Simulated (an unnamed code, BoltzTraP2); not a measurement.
# Carriers in AlGaP2

How do electrons and holes move in AlGaP2? Find the band edges, their curvature and the transport coefficients against doping.

Method: DFT PBEsol, scalar-relativistic, plane waves, PAW, in the unnamed code.

### Step 1. The starting structure

Symmetry: P-4m2, No. 115, tetragonal system. The conventional cell has a = 3.865 Å, b = 3.865 Å, c = 5.456 Å, α = 90.00°, β = 90.00°, γ = 90.00°. Nearest to Al lie 4 P at 2.36 Å. Nearest to Ga lie 4 P at 2.37 Å. P has 2 Al at 2.36 Å and 2 Ga at 2.37 Å nearest. Farther neighbours are not listed.

### Step 2. A first look on a coarse mesh

A cheap first run: it tells metal from semiconductor and sets the mesh and the occupations of what follows.

Contents of input.yaml:

```yaml
crystal:
  lattice:
    - [3.865492, 0.0, 0.0]
    - [0.0, 3.865492, 0.0]
    - [0.0, 0.0, 5.455608]
  atoms:
    - { symbol: Al, position: [0.5, 0.5, 0.5] }
    - { symbol: Ga, position: [0.0, 0.0, 0.0] }
    - { symbol: P, position: [0.0, 0.5, 0.250391] }
    - { symbol: P, position: [0.5, 0.0, 0.749609] }
kpoints:
  mp_grid: { grid: [6, 6, 4] }
hamiltonian:
  xc: pbesol
scf:
  occupations: { method: gaussian, width: 0.1 }
output:
  forces: true
  stress: true
  eigenvalues: true
```

Launch:

```bash
> dft run input.yaml --threads 2 --pin off --max-ram 5120MiB --backend cpu --events-out ev --progress --plain --runs-dir out
```

Numbers of over 12 decimals in the logs are rounded to 6 here.

The log of the run:

```text
Engine: dft, x86_64-unknown-linux-gnu
Pseudopotentials: kind: paw
Pseudopotential: Al, paw, valence charge 3, recommended cutoff 420 eV (normal), Al.paw
Pseudopotential: Ga, paw, valence charge 13, recommended cutoff 420 eV (normal), Ga.paw
Pseudopotential: P, paw, valence charge 5, recommended cutoff 420 eV (normal), P.paw
Functional definition: PBEsol
  exchange = pbesol_x
  correlation = pbesol_c
Crystal: 4 atoms, lattice volume = 81.518 Å³
Basis set: ecut = 420 eV, 1611 PW (Γ), exchange–correlation on 54×54×80 points (8 copies of the dense FFT grid, shifted against one another)
Bands: 17, of which v1, the nominal top of the filled ones, is band 13 counted from 1 (12 counted from 0)
Symmetry: 8 space group operations
Space group: P-4m2 (ITA 115), of the structure as read, at distance tolerance 4.3e-5 Å
k-points: 30 of 144 (time reversal used)
Non-local potential: Al, projectors of the file, l = 0: 2, l = 1: 2, l = 2: 1
Non-local potential: Ga, projectors of the file, l = 0: 2, l = 1: 2, l = 2: 3, l = 3: 1
Non-local potential: P, projectors of the file, l = 0: 2, l = 1: 2, l = 2: 2
PAW form: soft (Blöchl's): semilocal exchange-correlation on the pseudo side does not see the compensation charge
PAW frozen core: Al, regenerated for the run's functional, and the local potential with it (the file was generated under x = pbe(κ = 0.804, μ = 0.219515), c = pbe(β = 0.066725))
PAW frozen core: Ga, regenerated for the run's functional, and the local potential with it (the file was generated under x = pbe(κ = 0.804, μ = 0.219515), c = pbe(β = 0.066725))
PAW frozen core: P, regenerated for the run's functional, and the local potential with it (the file was generated under x = pbe(κ = 0.804, μ = 0.219515), c = pbe(β = 0.066725))
PAW one-centre angular grid: Al, 110 points (default); XC on 64 Gauss nodes
PAW one-centre angular grid: Ga, 590 points (default); XC on 64 Gauss nodes
PAW one-centre angular grid: P, 110 points (default); XC on 64 Gauss nodes
Initial density: superposition of atomic densities (neutral atoms: chi_scale 0, normalization atom), corrected by the library's trained network
Initial wavefunctions: pseudopotential atomic-orbital guess
Functional: x = pbesol(κ = 0.804, μ = 0.123457), c = pbesol(β = 0.046)
SCF iter   1: F=—  HF=-5749.776463 eV  |F-HF|=—  |Δ(HF+E_count)|=         —  Δρ=4.10e-3  dr2=2.24e-2  ethr=1.77e-3  ⟨swp⟩=6.8  Hψ=3101  notcnv=0
preconditioner: auto → none  [insulator: Δε(μ)=1.428 eV  Ē_g=12.167 eV  σ=0.100 eV  W_gap=1.00  n_scr=14 (ndim 8)  ℏωp=21.0 eV  f_vac=0.000  D(μ)=0.00/eV (n_scr^D=0)  ε∞_Penn≈4.0]
SCF iter   2: F=—  HF=-5749.767740 eV  |F-HF|=—  |Δ(HF+E_count)|=   8.72e-3  Δρ=1.31e-3  dr2=1.27e-3  ethr=8.61e-5  ⟨swp⟩=2.7  Hψ=1170  notcnv=0
SCF iter   3: F=—  HF=-5749.767620 eV  |F-HF|=—  |Δ(HF+E_count)|=   1.20e-4  Δρ=4.63e-4  dr2=2.08e-4  ethr=4.87e-6  ⟨swp⟩=2.0  Hψ=900  notcnv=0
SCF iter   4: F=—  HF=-5749.767620 eV  |F-HF|=—  |Δ(HF+E_count)|=   3.01e-7  Δρ=2.34e-4  dr2=6.03e-5  ethr=8.00e-7  ⟨swp⟩=2.0  Hψ=906  notcnv=0
SCF iter   5: F=—  HF=-5749.767615 eV  |F-HF|=—  |Δ(HF+E_count)|=   5.15e-6  Δρ=6.13e-5  dr2=5.08e-6  ethr=2.32e-7  ⟨swp⟩=2.0  Hψ=900  notcnv=0
SCF iter   6: F=—  HF=-5749.767614 eV  |F-HF|=—  |Δ(HF+E_count)|=   2.41e-7  Δρ=2.51e-5  dr2=3.90e-7  ethr=1.95e-8  ⟨swp⟩=2.4  Hψ=705  notcnv=0
SCF iter   7: F=-5749.767615 eV  HF=-5749.767615 eV  |F-HF|=1.10e-8  |Δ(HF+E_count)|=   1.90e-7  Δρ=4.71e-6  dr2=1.26e-8  ethr=3.85e-10  ⟨swp⟩=7.6  Hψ=2584  notcnv=0
SCF 1 converged in 7 iterations: F = -5749.767615 eV  dr2 = 1.26e-8
  greatest PAW one-centre occupation: 0.994 electrons in one spin orbital (limit 2), on the Ga atom at site 1 (counted from 0), in its partial waves of l = 2
SCF converged after 7 iterations
Free energy (F): -5749.767615 eV
Harris-Foulkes:  -5749.767615 eV  (|F-HF|=1.10e-8)
Internal energy: -5749.767615 eV  (E = F + TS)
E sigma→0 (E₀):  -5749.767615 eV
Fermi energy:    6.681848 eV
--- Per-component energies (eV) ---
  E_band       = -65.102996
  E_kinetic    = 279.526993
  E_local      = -2586.599978  (includes V_loc(G=0)·N_el)
  E_nonlocal   = 505.166728
  E_hartree    = 1188.191614
  E_xc         = -230.020978
  E_vxc        = -208.780235  (∫ρ·V_xc dr)
  E_paw        = -3513.011790  (= ΣΔE_a)
  E_vpaw       = -430.799031  (= ΣTr[D̂ρ^β])
  E_aug_tail   = -0.000108  (compensation charges beyond the density's cutoff)
  E_ewald      = -1393.994407
  E_core_change = 0.974309  (= ΣΔE_core)
  E_smearing   = -0.000000  (= −TS)
  E_closure    = -0.000000  (closes the sum)
  Σ components = -5749.767615   (vs F -5749.767615, Δ=0.00e0)
--- Forces (eV/Å), atoms counted from 1 ---
  atom   1  Al    -0.00000000     0.00000000     0.00000000
  atom   2  Ga    -0.00000000     0.00000000     0.00000000
  atom   3  P      0.00000000     0.00000000    -0.05069200
  atom   4  P      0.00000000     0.00000000     0.05069200
  max |Σ_I F_I| component: 6.94e-17 eV/Å
--- Stress (GPa, compression-positive) ---
       -0.301649       0.000000      -0.000000
        0.000000      -0.301649       0.000000
       -0.000000       0.000000      -0.361237
  P = ⅓ Tr σ = -0.3215 GPa (-3.215 kbar)
--- Band table (eV; the first three rows and the last of 30) ---
  k-point 0: bands = [... 9 lower, 3.5299, 5.8895, 5.9384, 5.9384, 7.4906, 7.6921, 8.6715, 10.0969]
  k-point 1: bands = [... 9 lower, 3.7638, 4.6282, 5.3833, 5.3833, 7.5840, 8.4683, 9.4038, 9.7688]
  k-point 2: bands = [... 9 lower, 4.3168, 4.3168, 4.5748, 4.5748, 8.1428, 8.5140, 9.7534, 9.7834]
  k-point 29: bands = [... 9 lower, 2.4256, 2.6555, 2.7935, 2.7935, 10.3293, 10.3293, 11.0060, 11.6004]
```

Elapsed: 1.6 s, on 2 threads of INTEL XEON PLATINUM 8581C at 2.30GHz (Emerald Rapids), shared host; peak memory 0.44 GiB.

In the SCF lines HF is the Harris–Foulkes energy and dr2 the Hartree energy of the density residual, in eV; the loop may stop once dr2 is under the threshold and the program's other checks hold. Hψ counts applications of the Hamiltonian.

A gap read on the k-mesh alone can miss the band edges.

Numbers from this step:

```yaml
free_energy: -5749.7676 eV
pressure: -0.3215 GPa
energy_per_atom: -1437.4419 eV
volume_per_atom: 20.38 Å³
vbm_k: 0, 0, 0
cbm_k: -0.5, -0.5, 0
gap_on_the_ground_state_mesh: 1.487 eV
direct_gap_on_the_ground_state_mesh: 1.552 eV
```

Force by atom:

```
atom  x (eV/Å)  y (eV/Å)  z (eV/Å)    size
 Al1    0.0000    0.0000    0.0000  0.0000
 Ga2    0.0000    0.0000    0.0000  0.0000
  P3    0.0000    0.0000   -0.0507  0.0507
  P4    0.0000    0.0000    0.0507  0.0507
```

The cell starts near rest (-0.3 GPa), and the mesh shows a gap of 1.49 eV.

### Step 3. Relaxation

Gaps and masses hang on the geometry, which is therefore relaxed at this level first.

input.yaml, the sections that differ from step 2:

```yaml
kpoints:
  mp_grid: { grid: [8, 8, 6] }
scf:
  occupations: { method: gaussian, width: 0.02 }
output:
  forces: true
  stress: true
  eigenvalues: true
  write_density: true
  write_potential: true
  elf: true
  volumetric_format: npy
relax:
  adjacent_minimum: "off"
  f_tol: 0.005
  max_steps: 80
  cell: { stress_tol: 0.05 }
# crystal, hamiltonian: as in step 2
```

The log of the run:

```text
[...]
Crystal: 4 atoms, lattice volume = 81.518 Å³
Basis set: ecut = 420 eV, 1611 PW (Γ), exchange–correlation on 54×54×80 points (8 copies of the dense FFT grid, shifted against one another)
Bands: 17, of which v1, the nominal top of the filled ones, is band 13 counted from 1 (12 counted from 0)
Symmetry: 8 space group operations
[...]
k-points: 60 of 384 (time reversal used)
[...]
SCF iter   1: F=—  HF=-5749.784537 eV  |F-HF|=—  |Δ(HF+E_count)|=         —  Δρ=4.20e-3  dr2=2.35e-2  ethr=1.77e-3  ⟨swp⟩=7.4  Hψ=6534  notcnv=0
[...]
SCF iter   7: F=-5749.775355 eV  HF=-5749.775355 eV  |F-HF|=1.18e-8  |Δ(HF+E_count)|=   1.94e-7  Δρ=4.92e-6  dr2=1.37e-8  ethr=3.85e-10  ⟨swp⟩=11.4  Hψ=7669  notcnv=0
SCF 1 converged in 7 iterations: F = -5749.775355 eV  dr2 = 1.37e-8
[...]
relax step   1: F+E_penalty+E_count = -5749.77535510 eV  Δ(F+E_penalty+E_count) = +0.000e0 eV  max|allowed force component| = 5.254e-2 eV/Å  Δτ_max = 0.0000 Å  P = -0.329 GPa  Ω = 81.518 Å³  (7 SCF iters, dr2 threshold 1.00e-7 eV, accepted)
Crystal: 4 atoms, lattice volume = 81.283 Å³
[...]
iter 1 solved again at ethr=2.21e-7 eV; its pass at ethr=3.10e-3 eV (dr2=5.75e-5 eV) is discarded
[...]
SCF iter   4: F=-5749.775920 eV  HF=-5749.775920 eV  |F-HF|=1.32e-7  |Δ(HF+E_count)|=   4.16e-7  Δρ=1.38e-5  dr2=2.07e-7  ethr=1.15e-9  ⟨swp⟩=10.1  Hψ=8542  notcnv=0
SCF 2 converged in 4 iterations: F = -5749.775920 eV  dr2 = 2.07e-7
relax step   2: F+E_penalty+E_count = -5749.77591979 eV  Δ(F+E_penalty+E_count) = -5.647e-4 eV  max|allowed force component| = 9.128e-3 eV/Å  Δτ_max = 0.0032 Å  P = -0.088 GPa  Ω = 81.283 Å³  energy of the carried Pulay correction = +5.314e-5 eV  (4 SCF iters, dr2 threshold 2.99e-7 eV, accepted)
Crystal: 4 atoms, lattice volume = 81.199 Å³
[...]
SCF iter   4: F=-5749.775969 eV  HF=-5749.775969 eV  |F-HF|=6.86e-9  |Δ(HF+E_count)|=   6.92e-9  Δρ=2.63e-6  dr2=1.03e-8  ethr=8.43e-11  ⟨swp⟩=9.4  Hψ=8357  notcnv=0
SCF 3 converged in 4 iterations: F = -5749.775969 eV  dr2 = 1.03e-8
  Residual-converged pass: ⟨swp⟩=1.1  Hψ=1275  notcnv=0  max |occ|·‖R‖ = 7.1e-9 eV (tolerance 1.0e-8 eV)  dr2=1.03e-8  dr2_onsite=1.25e-9  max |Δocc| = 0.0e0
relax step   3: F+E_penalty+E_count = -5749.77596917 eV  Δ(F+E_penalty+E_count) = -4.938e-5 eV  max|allowed force component| = 1.520e-4 eV/Å  Δτ_max = 0.0007 Å  P = -0.000 GPa  Ω = 81.199 Å³  energy of the carried Pulay correction = +7.206e-5 eV  (4 SCF iters, dr2 threshold 2.19e-8 eV, accepted)
[...]
SCF iter   1: F=—  HF=-5749.775898 eV  |F-HF|=—  |Δ(HF+E_count)|=         —  Δρ=4.64e-6  dr2=1.23e-8  ethr=3.98e-7  ⟨swp⟩=3.3  Hψ=9283  notcnv=0
eigensolver tolerance schedule: the retry pair's looser diagonalisation over-reported the residual by 8451.23 of it (diagonalisation noise at an unbounded share of the residual, at the tolerance the schedule requests for it); recorded, not acted on — ethr = c·dr2/N_el stays at c = 1.0e-1
[...]
SCF iter   2: F=—  HF=-5749.775896 eV  |F-HF|=—  |Δ(HF+E_count)|=   2.49e-6  Δρ=2.78e-6  dr2=3.20e-9  ethr=4.71e-11  ⟨swp⟩=3.3  Hψ=2567  notcnv=0
[...]
SCF iter   5: F=-5749.775896 eV  HF=-5749.775896 eV  |F-HF|=8.19e-12  |Δ(HF+E_count)|=  3.91e-11  Δρ=1.15e-7  dr2=1.48e-11  ethr=1.00e-12  ⟨swp⟩=8.1  Hψ=5871  notcnv=0
SCF 4 converged in 5 iterations: F = -5749.775896 eV  dr2 = 1.48e-11
relax step   4: F+E_penalty+E_count = -5749.77589588 eV  Δ(F+E_penalty+E_count) = +7.329e-5 eV  max|allowed force component| = 1.117e-4 eV/Å  Δτ_max = 0.0000 Å  P = -0.001 GPa  Ω = 81.199 Å³  stress off target by 2.40e-3 GPa  SCF on the basis re-selected at this cell (its energy is not comparable with the rows above)  (5 SCF iters)
basis re-selected at this cell: Δ(F+E_penalty+E_count) = +7.329e-5 eV, ΔP = -0.001 GPa vs the last step (what re-selecting the basis moved, of the pressure what is left beyond the Pulay correction that the steps carried, after the strain that the cell walked since its last selection, with what the two solves' SCF thresholds leave and, on support functions, any second-order correction that the steps lacked; it is no m [...]
SCF converged after 5 iterations
Free energy (F): -5749.775896 eV
[...]
Internal energy: -5749.775896 eV  (E = F + TS)
E sigma→0 (E₀):  -5749.775896 eV
Fermi energy:    6.721190 eV
[...]
--- Forces (eV/Å), atoms counted from 1 ---
  atom   1  Al    -0.00000000     0.00000000     0.00000000
  atom   2  Ga     0.00000000     0.00000000     0.00000000
  atom   3  P      0.00000000    -0.00000000     0.00011167
  atom   4  P     -0.00000000    -0.00000000    -0.00011167
  max |Σ_I F_I| component: 1.73e-17 eV/Å
--- Stress (GPa, compression-positive) ---
       -0.000554       0.000000      -0.000000
        0.000000      -0.000554      -0.000000
       -0.000000      -0.000000      -0.002396
  P = ⅓ Tr σ = -0.0012 GPa (-0.012 kbar)
--- Band table (eV; the first three rows and the last of 60) ---
  k-point 0: bands = [... 9 lower, 3.5660, 5.9352, 5.9830, 5.9830, 7.5242, 7.7459, 8.7393, 10.1428]
  k-point 1: bands = [... 9 lower, 3.6710, 5.2597, 5.7058, 5.7058, 7.5133, 8.1882, 9.3025, 9.8216]
  k-point 2: bands = [... 9 lower, 3.9757, 4.0515, 5.1162, 5.1162, 7.8087, 8.8775, 9.1306, 10.1719]
  k-point 59: bands = [... 9 lower, 2.4535, 2.6806, 2.8204, 2.8204, 10.3643, 10.3643, 11.0757, 11.6398]
--- Relaxed structure (3 steps of the walk, 3 accepted, 1 SCFs on fresh bases) ---
  F+E_penalty+E_count = -5749.77589588 eV   max|allowed force component| = 1.117e-4 eV/Å   (the final SCF, on the basis selected at the relaxed cell)
  cell:  # Å, volume = 81.1992 Å³
    - [3.859082, 0.0, 0]
    - [0.0, 3.859082, 0.0]
    - [0, 0.0, 5.452348]
  atoms:
    - { symbol: Al, position: [0.5, 0.5, 0.500000] }
    - { symbol: Ga, position: [0, 0.0, 0] }
    - { symbol: P, position: [0, 0.5, 0.249678] }
    - { symbol: P, position: [0.5, 0.0, 0.750322] }
```

Elapsed: 14 s, on 2 threads; peak memory 0.51 GiB.

Relaxation path:

```
step  energy less that of the first step (eV)  largest force component (eV/Å)  pressure (GPa)  volume (Å³)
   1                                   0.0000                          0.0525           -0.33        81.52
   2                                  -0.0006                          0.0091           -0.09        81.28
   3                                  -0.0006                          0.0002            0.00        81.20
  4*                                  -0.0005                          0.0001            0.00        81.20
```

Relaxation steps marked * repeat the geometry before them on a plane-wave basis chosen anew for their cell, so energy and pressure can jump there.

Forces are held to the 8 operations that the run works with; a distortion that breaks them can't arise in this run.

```
conventional cell, symmetrised  before  after  change
                         a (Å)   3.865  3.859  -0.2 %
                         b (Å)   3.865  3.859  -0.2 %
                         c (Å)   5.456  5.452  -0.1 %
              volume (Å³/atom)   20.38  20.30  -0.4 %
```

Numbers from this step:

```yaml
free_energy: -5749.7759 eV
pressure: -0.001168 GPa
energy_per_atom: -1437.4440 eV
volume_per_atom: 20.30 Å³
gap_on_the_ground_state_mesh: 1.476 eV
direct_gap_on_the_ground_state_mesh: 1.541 eV
```

Electrostatic potential energy in the ac plane at fractional y = 0.000, with atoms of Ga and P within 0.2 Å of it. With pseudopotentials it is smooth inside the atoms' cores, unlike the true potential.

Ten even steps from '_' (-56 eV) to '@' (10 eV), each cell a mean:
```
**++**##%%@@@@%%@@@@%%**++++
++++**%%%%%%######%%%%##**++
**##%%%%##++::..--**%%%%####
%%%%@@%%**::______--##%%@@%%
@@@@@@%%**..______::##@@@@@@
@@@@@@%%**::______==##@@@@@@
@@@@@@@@%%**----==##%%@@@@@@
@@@@@@@@@@%%######%%@@@@@@@@
@@@@@@@@@@@@@@@@@@@@@@@@@@@@
@@@@@@@@@@@@@@@@@@@@@@@@@@@@
@@@@@@@@@@@@@@@@@@@@@@@@@@@@
@@@@@@@@@@@@@@@@@@@@@@@@@@@@
@@@@@@@@@@@@@@@@@@@@@@@@@@@@
@@@@@@@@@@@@@@@@@@@@@@@@@@@@
@@@@@@@@@@@@@@@@@@@@@@@@@@@@
####%%@@@@@@@@@@@@@@@@@@%%##
****##%%@@@@@@@@@@@@@@%%****
++++**##@@@@@@@@@@@@%%##++++
**++**##%%@@@@@@@@@@%%**++**
```
Columns run along a (3.9 Å; values clipped at the 3rd and 97th percentile), rows up along c (5.5 Å). Atoms in or near the plane, at fractional coordinates: Ga at (0.00, 0.00), P at (0.50, 0.75).

ELF in the ac plane at fractional y = 0.000, with atoms of Ga and P within 0.2 Å of it. It is the smooth field of the valence electrons, not physical close to the nuclei.

Ten even steps from '0' (0.01) to '9' (0.88), each cell a mean:
```
00136888885310
11358998997421
23489964799732
23699710389853
23688400068853
12577410167642
01367766777521
00246888876310
00024678764200
00012456531000
00000122210000
00000000000000
10000000000000
21100000000112
22210000001122
22221000011222
12222100012222
00222322232210
20123555553210
```
Columns run along a (3.9 Å), rows up along c (5.5 Å). Atoms in or near the plane, at fractional coordinates: Ga at (0.00, 0.00), P at (0.50, 0.75).

Valence density in the ac plane at fractional y = 0.000, with atoms of Ga and P within 0.2 Å of it. It is the smooth field of the valence electrons, not physical close to the nuclei.

Values in e/Å³, 19 rows by 14 columns, each cell a mean:
```
24 11  2  1  0  0  0  0  0  0  0  1  3 14
 5  3  1  1  1  1  1  1  1  1  1  1  1  3
 1  1  0  1  1  1  1  1  1  1  1  0  0  1
 0  0  0  0  1  1  0  0  0  1  1  0  0  0
 0  0  0  0  1  1  0  0  0  1  1  0  0  0
 0  0  0  0  1  1  0  0  0  1  0  0  0  0
 0  0  0  0  0  1  1  1  1  1  0  0  0  0
 0  0  0  0  0  0  1  1  0  0  0  0  0  0
 0  0  0  0  0  0  0  0  0  0  0  0  0  0
 0  0  0  0  0  0  0  0  0  0  0  0  0  0
 0  0  0  0  0  0  0  0  0  0  0  0  0  0
 0  0  0  0  0  0  0  0  0  0  0  0  0  0
 0  0  0  0  0  0  0  0  0  0  0  0  0  0
 0  0  0  0  0  0  0  0  0  0  0  0  0  0
 0  0  0  0  0  0  0  0  0  0  0  0  0  0
 0  0  0  0  0  0  0  0  0  0  0  0  0  0
 2  1  1  0  0  0  0  0  0  0  0  0  1  1
17  8  2  0  0  0  0  0  0  0  0  1  3 10
42 18  3  1  0  0  0  0  0  0  0  1  5 24
```
Columns run along a (3.9 Å), rows up along c (5.5 Å). Atoms in or near the plane, at fractional coordinates: Ga at (0.00, 0.00), P at (0.50, 0.75).

[end of part 1 of 4]

[Launcher and loader lines and one remark on files are left out of these logs.]

[Logs are printed without paths, hosts, clocks, repeated set-up lines and the standing remarks that a program may print on its own settings, such as how far it seeks lower states.]

[Hosts, paths, dates, database ids (printed as entryN), source tags and the programs' standing remarks are cut or masked in the printed files.]
